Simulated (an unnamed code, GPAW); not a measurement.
# Polarisability and absorbance of two-dimensional TiSeS (model structure)

Aim: how much light one layer of TiSeS (model structure) absorbs, and at which energies. The structure is a model built here, which may or may not match a known phase. The cell is first relaxed with the unnamed code.

Method: DFT, PBE, plane-wave PAW (GPAW data sets), scalar-relativistic, RPA, optical limit, in GPAW 26.7.0.

### Step 1. Set-up

The cell holds 3 atoms: 1 Se, 1 Ti and 1 S. Cell: a = 3.551 Å, b = 3.551 Å, c = 29.611 Å, α = 90.0°, β = 90.0°, γ = 120.0°. The S of the upper face replaced by Se in a single layer of TiS2. Vacuum lies along c. The height across the vacuum is the one that the program set for its solve, not the one typed.

### Step 2. Relaxation

The structure was built or cut out here, so it is relaxed before any spectrum is computed.

This step: DFT, PBE, plane-wave PAW, default files, scalar-relativistic, relaxation (unnamed code).

input.yaml

```yaml
crystal:
  lattice:
    - [3.5507349665, 2.9e-09, 0.0]
    - [-1.7753674857, 3.0750266816, 0.0]
    - [0.0, 0.0, 18.80316428]
  atoms:
    - { symbol: Se, position: [0.6666666667, 0.3333333333, 0.57725939] }
    - { symbol: Ti, position: [0.0, 0.0, 0.50009571] }
    - { symbol: S, position: [0.3333333333, 0.6666666667, 0.42274061] }
  periodic: [true, true, false]
kpoints:
  mp_grid: { grid: [7, 7, 1] }
scf:
  occupations: { method: fermi_dirac, width: 0.05 }
hamiltonian:
  xc: pbe
output:
  forces: true
  stress: true
relax:
  f_tol: 0.02
  max_steps: 50
  cell: {}
```

The run is started by

```bash
dft run input.yaml --threads 1 --pin off --max-ram 4096MiB --backend cpu --events-out ev --progress --plain --runs-dir out
```

Numbers of over 12 decimals in the logs are rounded to 6 here.

Log:

```text
Warning: crystal.periodic: the lattice vector that does not repeat stood 0.000° off the slab's normal, 18.803 Å along it as the deck builds it. The run solves the slab on a vector along the normal, 29.611 Å long, with every atom where it was (on the deck's vector they left 15.90 Å outside them, and the widest stretch free of ions among them is 1.45 Å). A fractional position that the run reports is one of the run's ce [...]
crystal.periodic: the lattice vector that does not repeat stood 0.000° off the slab's normal, 18.803 Å along it as the deck builds it. The run solves the slab on a vector along the normal, 29.611 Å long, with every atom where it was (on the deck's vector they left 15.90 Å outside them, and the widest stretch free of ions among them is 1.45 Å). A fractional position that the run reports is one of the run's cell, which [...]
Engine: dft, aarch64-unknown-linux-gnu
Pseudopotentials: kind: paw
Pseudopotential: Se, paw, valence charge 16, recommended cutoff 420 eV (normal), Se.paw
Pseudopotential: Ti, paw, valence charge 12, recommended cutoff 420 eV (normal), Ti.paw
Pseudopotential: S, paw, valence charge 6, recommended cutoff 420 eV (normal), S.paw
Functional definition: PBE
  parameter kappa = 0.804
  parameter beta = 0.066725
  exchange = pbe_x(kappa = kappa, mu = beta*pi^2/3)
  correlation = pbe_c(beta = beta)
Crystal: 3 atoms, lattice volume = 323.310 Å³
Basis set: ecut = 420 eV, 6273 PW (Γ), exchange–correlation on 48×48×400 points (8 copies of the dense FFT grid, shifted against one another)
Bands: 21, of which v1, the nominal top of the filled ones, is band 17 counted from 1 (16 counted from 0)
Symmetry: 6 space group operations
Space group: P3m1 (ITA 156), of the structure as read, at distance tolerance 6.9e-5 Å
k-points: 8 of 49 (time reversal used)
Non-local potential: Se, projectors of the file, l = 0: 2, l = 1: 2, l = 2: 3, l = 3: 1
Non-local potential: Ti, projectors of the file, l = 0: 3, l = 1: 2, l = 2: 3, l = 3: 1
Non-local potential: S, projectors of the file, l = 0: 2, l = 1: 2, l = 2: 2
PAW form: soft (Blöchl's): semilocal exchange-correlation on the pseudo side does not see the compensation charge
PAW one-centre angular grid: Se, 590 points (default); XC on 64 Gauss nodes
PAW one-centre angular grid: Ti, 590 points (default); XC on 64 Gauss nodes
PAW one-centre angular grid: S, 110 points (default); XC on 64 Gauss nodes
Initial density: superposition of atomic densities (neutral atoms: chi_scale 0, normalization atom), corrected by the library's trained network
Initial wavefunctions: pseudopotential atomic-orbital guess
Functional: x = pbe(κ = 0.804, μ = 0.219515), c = pbe(β = 0.066725)
SCF iter   1: F=—  HF=-8874.300419 eV  |F-HF|=—  |Δ(HF+E_count)|=         —  Δρ=1.42e-3  dr2=4.26e-2  ethr=1.77e-3  ⟨swp⟩=11.5  Hψ=1134  notcnv=0
preconditioner: auto → LDOS  [insulator: Δε(μ)=0.736 eV  Ē_g=6.636 eV  σ=0.050 eV  W_gap=0.57  n_scr=16 (ndim 8)  ℏωp=8.3 eV  f_vac=0.775  D(μ)=1.17/eV (n_scr^D=6)  ε∞_Penn≈2.5  β→1.0]
SCF iter   2: F=—  HF=-8874.299318 eV  |F-HF|=—  |Δ(HF+E_count)|=   1.10e-3  Δρ=1.16e-3  dr2=2.02e-2  ethr=1.25e-4  ⟨swp⟩=3.1  Hψ=369  notcnv=0
SCF iter   3: F=—  HF=-8874.297489 eV  |F-HF|=—  |Δ(HF+E_count)|=   1.83e-3  Δρ=3.17e-4  dr2=1.00e-3  ethr=5.93e-5  ⟨swp⟩=2.8  Hψ=272  notcnv=0
SCF iter   4: F=—  HF=-8874.297403 eV  |F-HF|=—  |Δ(HF+E_count)|=   8.63e-5  Δρ=5.87e-5  dr2=1.25e-5  ethr=2.94e-6  ⟨swp⟩=3.0  Hψ=285  notcnv=0
SCF iter   5: F=—  HF=-8874.297370 eV  |F-HF|=—  |Δ(HF+E_count)|=   3.29e-5  Δρ=1.81e-5  dr2=2.43e-6  ethr=3.67e-8  ⟨swp⟩=3.5  Hψ=338  notcnv=0
SCF iter   6: F=—  HF=-8874.297371 eV  |F-HF|=—  |Δ(HF+E_count)|=   1.00e-6  Δρ=6.13e-6  dr2=1.30e-7  ethr=7.13e-9  ⟨swp⟩=3.1  Hψ=310  notcnv=0
SCF iter   7: F=-8874.297372 eV  HF=-8874.297372 eV  |F-HF|=1.21e-7  |Δ(HF+E_count)|=   3.34e-7  Δρ=1.67e-6  dr2=5.24e-9  ethr=2.94e-10  ⟨swp⟩=6.6  Hψ=751  notcnv=0
SCF 1 converged in 7 iterations: F = -8874.297372 eV  dr2 = 5.24e-9
  greatest PAW one-centre occupation: 1.000 electrons in one spin orbital (limit 2), on the Se atom at site 0 (counted from 0), in its partial waves of l = 2
relax step   1: F+E_penalty+E_count = -8874.29737168 eV  Δ(F+E_penalty+E_count) = +0.000e0 eV  max|allowed force component| = 1.782e0 eV/Å  Δτ_max = 0.0000 Å  P = -1.435 N/m  Ω = 323.310 Å³  fix = [c, alpha, beta]  reactions: c -0.000 N/m  (7 SCF iters, dr2 threshold 1.00e-7 eV, accepted)
Crystal: 3 atoms, lattice volume = 312.362 Å³
Basis set: ecut = 420 eV, 6069 PW (Γ), exchange–correlation on 48×48×400 points (8 copies of the dense FFT grid, shifted against one another)
Initial density: handed on by an earlier stage of this run
Initial wavefunctions: those handed on with the density
iter 1 solved again at ethr=2.43e-4 eV; its pass at ethr=3.10e-3 eV (dr2=8.25e-2 eV) is discarded
SCF iter   1: F=—  HF=-8874.466447 eV  |F-HF|=—  |Δ(HF+E_count)|=         —  Δρ=4.14e-3  dr2=8.25e-2  ethr=2.43e-4  ⟨swp⟩=1.9  Hψ=1334  notcnv=0
preconditioner: auto → LDOS  [insulator: Δε(μ)=0.560 eV  Ē_g=6.724 eV  σ=0.050 eV  W_gap=0.68  n_scr=16 (ndim 8)  ℏωp=8.4 eV  f_vac=0.770  D(μ)=1.12/eV (n_scr^D=6)  ε∞_Penn≈2.6  β→1.0]
SCF iter   2: F=—  HF=-8874.463592 eV  |F-HF|=—  |Δ(HF+E_count)|=   2.86e-3  Δρ=1.72e-3  dr2=3.91e-2  ethr=2.43e-4  ⟨swp⟩=3.4  Hψ=341  notcnv=0
SCF iter   3: F=—  HF=-8874.459194 eV  |F-HF|=—  |Δ(HF+E_count)|=   4.40e-3  Δρ=1.03e-3  dr2=1.36e-2  ethr=1.15e-4  ⟨swp⟩=2.8  Hψ=287  notcnv=0
SCF iter   4: F=—  HF=-8874.458071 eV  |F-HF|=—  |Δ(HF+E_count)|=   1.12e-3  Δρ=2.33e-4  dr2=2.32e-4  ethr=3.99e-5  ⟨swp⟩=2.1  Hψ=246  notcnv=0
SCF iter   5: F=—  HF=-8874.458022 eV  |F-HF|=—  |Δ(HF+E_count)|=   4.85e-5  Δρ=7.69e-5  dr2=4.15e-5  ethr=6.83e-7  ⟨swp⟩=3.2  Hψ=341  notcnv=0
SCF iter   6: F=—  HF=-8874.458027 eV  |F-HF|=—  |Δ(HF+E_count)|=   4.43e-6  Δρ=2.72e-5  dr2=2.07e-6  ethr=1.22e-7  ⟨swp⟩=2.8  Hψ=260  notcnv=0
SCF iter   7: F=-8874.458031 eV  HF=-8874.458031 eV  |F-HF|=5.29e-7  |Δ(HF+E_count)|=   3.95e-6  Δρ=6.97e-6  dr2=1.01e-7  ethr=8.82e-10  ⟨swp⟩=7.2  Hψ=782  notcnv=0
SCF 2 converged in 7 iterations: F = -8874.458031 eV  dr2 = 1.01e-7
relax step   2: F+E_penalty+E_count = -8874.45803136 eV  Δ(F+E_penalty+E_count) = -1.607e-1 eV  max|allowed force component| = 3.001e-1 eV/Å  Δτ_max = 0.0892 Å  P = -1.000 N/m  Ω = 312.362 Å³  energy of the carried Pulay correction = +1.341e-4 eV  fix = [c, alpha, beta]  reactions: c -0.000 N/m  (7 SCF iters, dr2 threshold 3.00e-7 eV, accepted)
Crystal: 3 atoms, lattice volume = 308.895 Å³
Basis set: ecut = 420 eV, 6021 PW (Γ), exchange–correlation on 48×48×400 points (8 copies of the dense FFT grid, shifted against one another)
iter 1 solved again at ethr=9.34e-5 eV; its pass at ethr=3.10e-3 eV (dr2=3.18e-2 eV) is discarded
SCF iter   1: F=—  HF=-8874.465612 eV  |F-HF|=—  |Δ(HF+E_count)|=         —  Δρ=2.00e-3  dr2=3.33e-2  ethr=9.34e-5  ⟨swp⟩=2.0  Hψ=1216  notcnv=0
preconditioner: auto → LDOS  [insulator: Δε(μ)=0.567 eV  Ē_g=6.838 eV  σ=0.050 eV  W_gap=0.68  n_scr=16 (ndim 8)  ℏωp=8.5 eV  f_vac=0.773  D(μ)=1.13/eV (n_scr^D=6)  ε∞_Penn≈2.5  β→1.0]
SCF iter   2: F=—  HF=-8874.467984 eV  |F-HF|=—  |Δ(HF+E_count)|=   2.37e-3  Δρ=2.48e-3  dr2=6.79e-2  ethr=9.34e-5  ⟨swp⟩=2.6  Hψ=273  notcnv=0
SCF iter   3: F=—  HF=-8874.461323 eV  |F-HF|=—  |Δ(HF+E_count)|=   6.66e-3  Δρ=3.76e-4  dr2=6.45e-4  ethr=9.34e-5  ⟨swp⟩=2.9  Hψ=292  notcnv=0
SCF iter   4: F=—  HF=-8874.461155 eV  |F-HF|=—  |Δ(HF+E_count)|=   1.68e-4  Δρ=1.08e-4  dr2=6.05e-5  ethr=1.90e-6  ⟨swp⟩=3.5  Hψ=324  notcnv=0
SCF iter   5: F=—  HF=-8874.461171 eV  |F-HF|=—  |Δ(HF+E_count)|=   1.62e-5  Δρ=3.32e-5  dr2=7.07e-6  ethr=1.78e-7  ⟨swp⟩=3.0  Hψ=269  notcnv=0
SCF iter   6: F=—  HF=-8874.461172 eV  |F-HF|=—  |Δ(HF+E_count)|=   1.52e-6  Δρ=1.40e-5  dr2=8.39e-7  ethr=2.08e-8  ⟨swp⟩=3.0  Hψ=281  notcnv=0
SCF iter   7: F=-8874.461173 eV  HF=-8874.461173 eV  |F-HF|=4.58e-8  |Δ(HF+E_count)|=   9.24e-7  Δρ=3.11e-6  dr2=5.36e-8  ethr=8.82e-10  ⟨swp⟩=6.8  Hψ=721  notcnv=0
SCF 3 converged in 7 iterations: F = -8874.461173 eV  dr2 = 5.36e-8
relax step   3: F+E_penalty+E_count = -8874.46117331 eV  Δ(F+E_penalty+E_count) = -3.142e-3 eV  max|allowed force component| = 2.812e-1 eV/Å  Δτ_max = 0.0364 Å  P = +0.395 N/m  Ω = 308.895 Å³  energy of the carried Pulay correction = +1.775e-4 eV  fix = [c, alpha, beta]  reactions: c +0.000 N/m  (7 SCF iters, dr2 threshold 3.00e-7 eV, accepted)
[...]
relax step   4: F+E_penalty+E_count = -8874.46550496 eV  Δ(F+E_penalty+E_count) = -4.332e-3 eV  max|allowed force component| = 2.383e-2 eV/Å  Δτ_max = 0.0219 Å  P = -0.060 N/m  Ω = 308.781 Å³  energy of the carried Pulay correction = +1.790e-4 eV  fix = [c, alpha, beta]  reactions: c -0.000 N/m  (7 SCF iters, dr2 threshold 3.00e-7 eV, accepted)
[...]
relax step   5: F+E_penalty+E_count = -8874.46554859 eV  Δ(F+E_penalty+E_count) = -4.363e-5 eV  max|allowed force component| = 4.614e-3 eV/Å  Δτ_max = 0.0016 Å  P = -0.005 N/m  Ω = 308.591 Å³  energy of the carried Pulay correction = +1.814e-4 eV  fix = [c, alpha, beta]  reactions: c -0.000 N/m  (5 SCF iters, dr2 threshold 3.55e-8 eV, accepted)
Initial wavefunctions: pseudopotential atomic-orbital guess (no wavefunctions were taken with the density)
iter 1 solved again at ethr=8.27e-7 eV; its pass at ethr=3.10e-3 eV (dr2=2.81e-4 eV) is discarded
SCF iter   1: F=—  HF=-8874.465358 eV  |F-HF|=—  |Δ(HF+E_count)|=         —  Δρ=1.62e-5  dr2=1.21e-7  ethr=8.27e-7  ⟨swp⟩=4.9  Hψ=1744  notcnv=0
eigensolver tolerance schedule: the retry pair's looser diagonalisation over-reported the residual by 2322.54 of it (diagonalisation noise at 1.63 of the residual, at the tolerance the schedule requests for it); recorded, not acted on — ethr = c·dr2/N_el stays at c = 1.0e-1
preconditioner: auto → LDOS  [insulator: Δε(μ)=0.535 eV  Ē_g=6.839 eV  σ=0.050 eV  W_gap=0.68  n_scr=16 (ndim 8)  ℏωp=8.5 eV  f_vac=0.772  D(μ)=1.12/eV (n_scr^D=6)  ε∞_Penn≈2.5  β→1.0]
SCF iter   2: F=—  HF=-8874.465337 eV  |F-HF|=—  |Δ(HF+E_count)|=   2.07e-5  Δρ=5.69e-6  dr2=1.02e-7  ethr=3.56e-10  ⟨swp⟩=4.4  Hψ=507  notcnv=0
SCF iter   3: F=—  HF=-8874.465337 eV  |F-HF|=—  |Δ(HF+E_count)|=   5.48e-8  Δρ=2.27e-6  dr2=1.38e-8  ethr=3.00e-10  ⟨swp⟩=2.6  Hψ=331  notcnv=0
SCF iter   4: F=—  HF=-8874.465337 eV  |F-HF|=—  |Δ(HF+E_count)|=   1.29e-8  Δρ=4.90e-7  dr2=9.53e-10  ethr=4.07e-11  ⟨swp⟩=4.0  Hψ=427  notcnv=0
SCF iter   5: F=—  HF=-8874.465337 eV  |F-HF|=—  |Δ(HF+E_count)|=  1.67e-10  Δρ=1.65e-7  dr2=3.26e-10  ethr=2.80e-12  ⟨swp⟩=3.0  Hψ=326  notcnv=0
SCF iter   6: F=-8874.465337 eV  HF=-8874.465337 eV  |F-HF|=4.84e-10  |Δ(HF+E_count)|=  4.33e-10  Δρ=4.80e-8  dr2=5.83e-12  ethr=1.00e-12  ⟨swp⟩=8.1  Hψ=1077  notcnv=0
SCF 6 converged in 6 iterations: F = -8874.465337 eV  dr2 = 5.83e-12
relax step   6: F+E_penalty+E_count = -8874.46533705 eV  Δ(F+E_penalty+E_count) = +2.115e-4 eV  max|allowed force component| = 4.718e-3 eV/Å  Δτ_max = 0.0000 Å  P = -0.003 N/m  Ω = 308.591 Å³  fix = [c, alpha, beta]  reactions: c -0.000 N/m  stress off target by 2.60e-3 N/m on what of the cell is left free  SCF on the basis re-selected at this cell (its energy is not comparable with the rows above)  (6 SCF iters)
basis re-selected at this cell: Δ(F+E_penalty+E_count) = +2.115e-4 eV, ΔP = +0.002 N/m vs the last step (what re-selecting the basis moved, of the pressure what is left beyond the Pulay correction that the steps carried, after the strain that the cell walked since its last selection, with what the two solves' SCF thresholds leave and, on support functions, any second-order correction that the steps lacked; it is no m [...]
SCF converged after 6 iterations
Free energy (F): -8874.465337 eV
Harris-Foulkes:  -8874.465337 eV  (|F-HF|=4.84e-10)
Internal energy: -8874.456943 eV  (E = F + TS)
E sigma→0 (E₀):  -8874.461140 eV
Entropy (-TS):   -0.008394 eV (-2.798 meV/atom)
Fermi energy:    -5.441639 eV
--- Per-component energies (eV) ---
  E_band       = -1059.785520
  E_kinetic    = 496.639357
  E_local      = -63519.715941  (includes V_loc(G=0)·N_el)
  E_nonlocal   = -561.087848
  E_hartree    = 31393.698659
  E_xc         = -299.303862
  E_vxc        = -308.173041  (∫ρ·V_xc dr)
  E_paw        = -3557.953740  (= ΣΔE_a)
  E_vpaw       = 45.155051  (= ΣTr[D̂ρ^β])
  E_aug_tail   = -0.000484  (compensation charges beyond the density's cutoff)
  E_ewald      = 27173.266915
  E_smearing   = -0.008394  (= −TS)
  E_closure    = -0.000000  (closes the sum)
  Σ components = -8874.465337   (vs F -8874.465337, Δ=0.00e0)
--- Forces (eV/Å), atoms counted from 1 ---
  atom   1  Se     0.00000000     0.00000000     0.00471842
  atom   2  Ti     0.00000000    -0.00000000    -0.00326789
  atom   3  S     -0.00000000    -0.00000000    -0.00145019
  max |Σ_I F_I| component: 3.40e-7 eV/Å
--- 2D stress c σ (N/m, compression-positive) ---
       -0.002602       0.000000       0.000000
        0.000000      -0.002602       0.000000
        0.000000       0.000000      -0.000000
  P = ½ c Tr σ = -0.0026 N/m
--- Relaxed structure (5 steps of the walk, 5 accepted, 1 SCFs on fresh bases) ---
  F+E_penalty+E_count = -8874.46533705 eV   max|allowed force component| = 4.718e-3 eV/Å   (the final SCF, on the basis selected at the relaxed cell)
  cell:  # Å, volume = 308.5912 Å³
    - [3.468972, 2.7985469458764603e-9, 0]
    - [-1.734486, 3.004218, 0]
    - [0, 0, 29.610884]
  atoms:
    - { symbol: Se, position: [0.666667, 0.333333, 0.369369] }
    - { symbol: Ti, position: [2.0300195617719882e-18, 0, 0.314276] }
    - { symbol: S, position: [0.333333, 0.666667, 0.268928] }
```

Run time: 24 s. Hardware: 1 thread of Arm Neoverse V2, shared host; peak memory 0.45 GiB.

With the open boundary the program solves in a cell lengthened to 29.6 Å along the normal; volumes below are of that cell.

The steps of the relaxation:

```tsv
step	energy less that of the first step (eV)	largest force component (eV/Å)	volume (Å³)
1	0.0000	1.7816	323.31
2	-0.1607	0.3001	312.36
3	-0.1638	0.2812	308.89
4	-0.1681	0.0238	308.78
5	-0.1682	0.0046	308.59
6*	-0.1680	0.0047	308.59
```

Relaxation steps marked * repeat the geometry before them on a plane-wave basis chosen anew for their cell, so energy and pressure can jump there.

The run keeps the 6 symmetry operations that it works with, so distortions that break them were not tested.

```tsv
cell as run	before	after	change
a (Å)	3.551	3.469	-2.3 %
b (Å)	3.551	3.469	-2.3 %
```

The atoms that moved most (Å, along periodic axes as changes of fractional coordinates times the final cell, across vacuum about the mean position):

```tsv
atom	dx	dy	dz	length
Ti2	0.000	0.000	-0.097	0.097
Se1	0.000	0.000	0.083	0.083
S3	0.000	0.000	0.014	0.014
```

Final coordinates:

```cif
data_structure
_symmetry_space_group_name_H-M 'P 1'
_symmetry_Int_Tables_number 1
_cell_length_a 3.4690
_cell_length_b 3.4690
_cell_length_c 29.6109
_cell_angle_alpha 90.000
_cell_angle_beta 90.000
_cell_angle_gamma 120.000
_cell_volume 308.59
loop_
_atom_site_label
_atom_site_type_symbol
_atom_site_fract_x
_atom_site_fract_y
_atom_site_fract_z
_atom_site_occupancy
Se1 Se 0.66667 0.33333 0.36937 1
Ti2 Ti 0.00000 0.00000 0.31428 1
S3 S 0.33333 0.66667 0.26893 1
```

The relaxation ends with a largest force component of 0.0047 eV/Å.

[end of part 1 of 2]

[Machine, clock and banner lines and Python warnings are left out of the logs.]

[Logs are printed without paths, hosts, clocks, repeated set-up lines and the standing remarks that a program may print on its own settings, such as how far it seeks lower states.]

[Hosts, paths, dates, database ids (printed as entryN), source tags and the programs' standing remarks are cut or masked in the printed files.]
